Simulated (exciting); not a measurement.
RbBe2BO3F2, space group R32, B K edge of atom 7, with 3 O at 1.37 Å (trigonal planar, site symmetry 32); the tensor is averaged over the atoms equivalent by symmetry. Method: exciting, all-electron LAPW+lo, LDA, exchange and screened direct term (singlet BSE), 3×3×3 shifted k points, 43 conduction bands, |G+q| up to 3 bohr⁻¹, full RPA screening with nempty = 75, Lorentzian half width 0.45 eV.

```xyz
9
Lattice="2.2193 1.2813 6.6067 -2.2193 1.2813 6.6067 0.0000 -2.5627 6.6067" Properties=species:S:1:pos:R:3 pbc="T T T"
Rb    0.0000    0.0000    0.0000
F     0.0000    0.0000   14.4224
F     0.0000    0.0000    5.3976
O    -0.6837    1.1842    9.9100
O     1.3673    0.0000    9.9100
O    -0.6837   -1.1842    9.9100
B     0.0000    0.0000    9.9100
Be    0.0000    0.0000   15.9525
Be    0.0000    0.0000    3.8675
```

Energy from the Kohn–Sham onset, core level to the lowest empty state found on the meshes used; scaled to the maximum of the polarisation mean:

| E (eV) | curve 1 | curve 2 |
| --- | --- | --- |
| -8.0 | 0.00 | 0.06 |
| -7.5 | 0.01 | 0.09 |
| -7.0 | 0.01 | 0.13 |
| -6.5 | 0.01 | 0.21 |
| -6.0 | 0.01 | 0.40 |
| -5.5 | 0.01 | 0.98 |
| -5.0 | 0.01 | 2.71 |
| -4.5 | 0.01 | 1.87 |
| -4.0 | 0.01 | 0.66 |
| -3.5 | 0.01 | 0.30 |
| -3.0 | 0.02 | 0.17 |
| -2.5 | 0.02 | 0.11 |
| -2.0 | 0.03 | 0.08 |
| -1.5 | 0.03 | 0.06 |
| -1.0 | 0.05 | 0.05 |
| -0.5 | 0.07 | 0.06 |
| 0.0 | 0.12 | 0.08 |
| 0.5 | 0.19 | 0.10 |
| 1.0 | 0.29 | 0.13 |
| 1.5 | 0.52 | 0.12 |
| 2.0 | 0.73 | 0.10 |
| 2.5 | 1.00 | 0.09 |
| 3.0 | 0.88 | 0.06 |
| 3.5 | 0.71 | 0.05 |
| 4.0 | 0.56 | 0.05 |
| 4.5 | 0.39 | 0.05 |
| 5.0 | 0.28 | 0.07 |
| 5.5 | 0.23 | 0.10 |
| 6.0 | 0.26 | 0.10 |
| 6.5 | 0.29 | 0.08 |
| 7.0 | 0.23 | 0.08 |
| 7.5 | 0.20 | 0.08 |
| 8.0 | 0.23 | 0.07 |
| 8.5 | 0.23 | 0.07 |
| 9.0 | 0.20 | 0.07 |
| 9.5 | 0.16 | 0.07 |
| 10.0 | 0.11 | 0.11 |
| 10.5 | 0.08 | 0.13 |
| 11.0 | 0.08 | 0.09 |
| 11.5 | 0.09 | 0.07 |
| 12.0 | 0.09 | 0.06 |
| 12.5 | 0.08 | 0.05 |
| 13.0 | 0.08 | 0.05 |
| 13.5 | 0.08 | 0.07 |
| 14.0 | 0.07 | 0.08 |
| 14.5 | 0.07 | 0.06 |
| 15.0 | 0.07 | 0.06 |
| 15.5 | 0.07 | 0.05 |
| 16.0 | 0.08 | 0.05 |
| 16.5 | 0.08 | 0.05 |
| 17.0 | 0.08 | 0.04 |
| 17.5 | 0.08 | 0.05 |
| 18.0 | 0.08 | 0.06 |

**Question.** The curves are the diagonal elements of Im ε for ε ∥ c and ⊥ c. Which is which?

Curve 1: ε ⊥ c, maxima 2.6 eV (1.00), 6.4 eV (0.29) and 8.2 eV (0.23). Curve 2: ε ∥ c, maxima -4.9 eV (2.98). In a planar site the low π* line needs ε normal to the plane, and the σ* lines need it in the plane.

Wall times in the study that this comes from, which may hold more runs than are used here (exciting, LDA, LAPW, RbBe2BO3F2, 9 atoms, k-mesh 3×3×3), all on 4 MPI ranks of Arm Neoverse V1, shared host:

| run | empty bands | runs | wall time |
| --- | --- | --- | --- |
| SCF | – | 2 | 5 to 5.1 min each |
| core-level BSE | 43 | 1 | 45 min |

Each time is that of one step. Some steps read the files of earlier runs, which need not all be listed here.

[Banner, clock and machine lines of the logs are left out without a mark of their own.]

[Logs are printed without paths, hosts, clocks, repeated set-up lines and the standing remarks that a program may print on its own settings, such as how far it seeks lower states.]

[Hosts, paths, dates, database ids (printed as entryN), source tags and the programs' standing remarks are cut or masked in the printed files.]
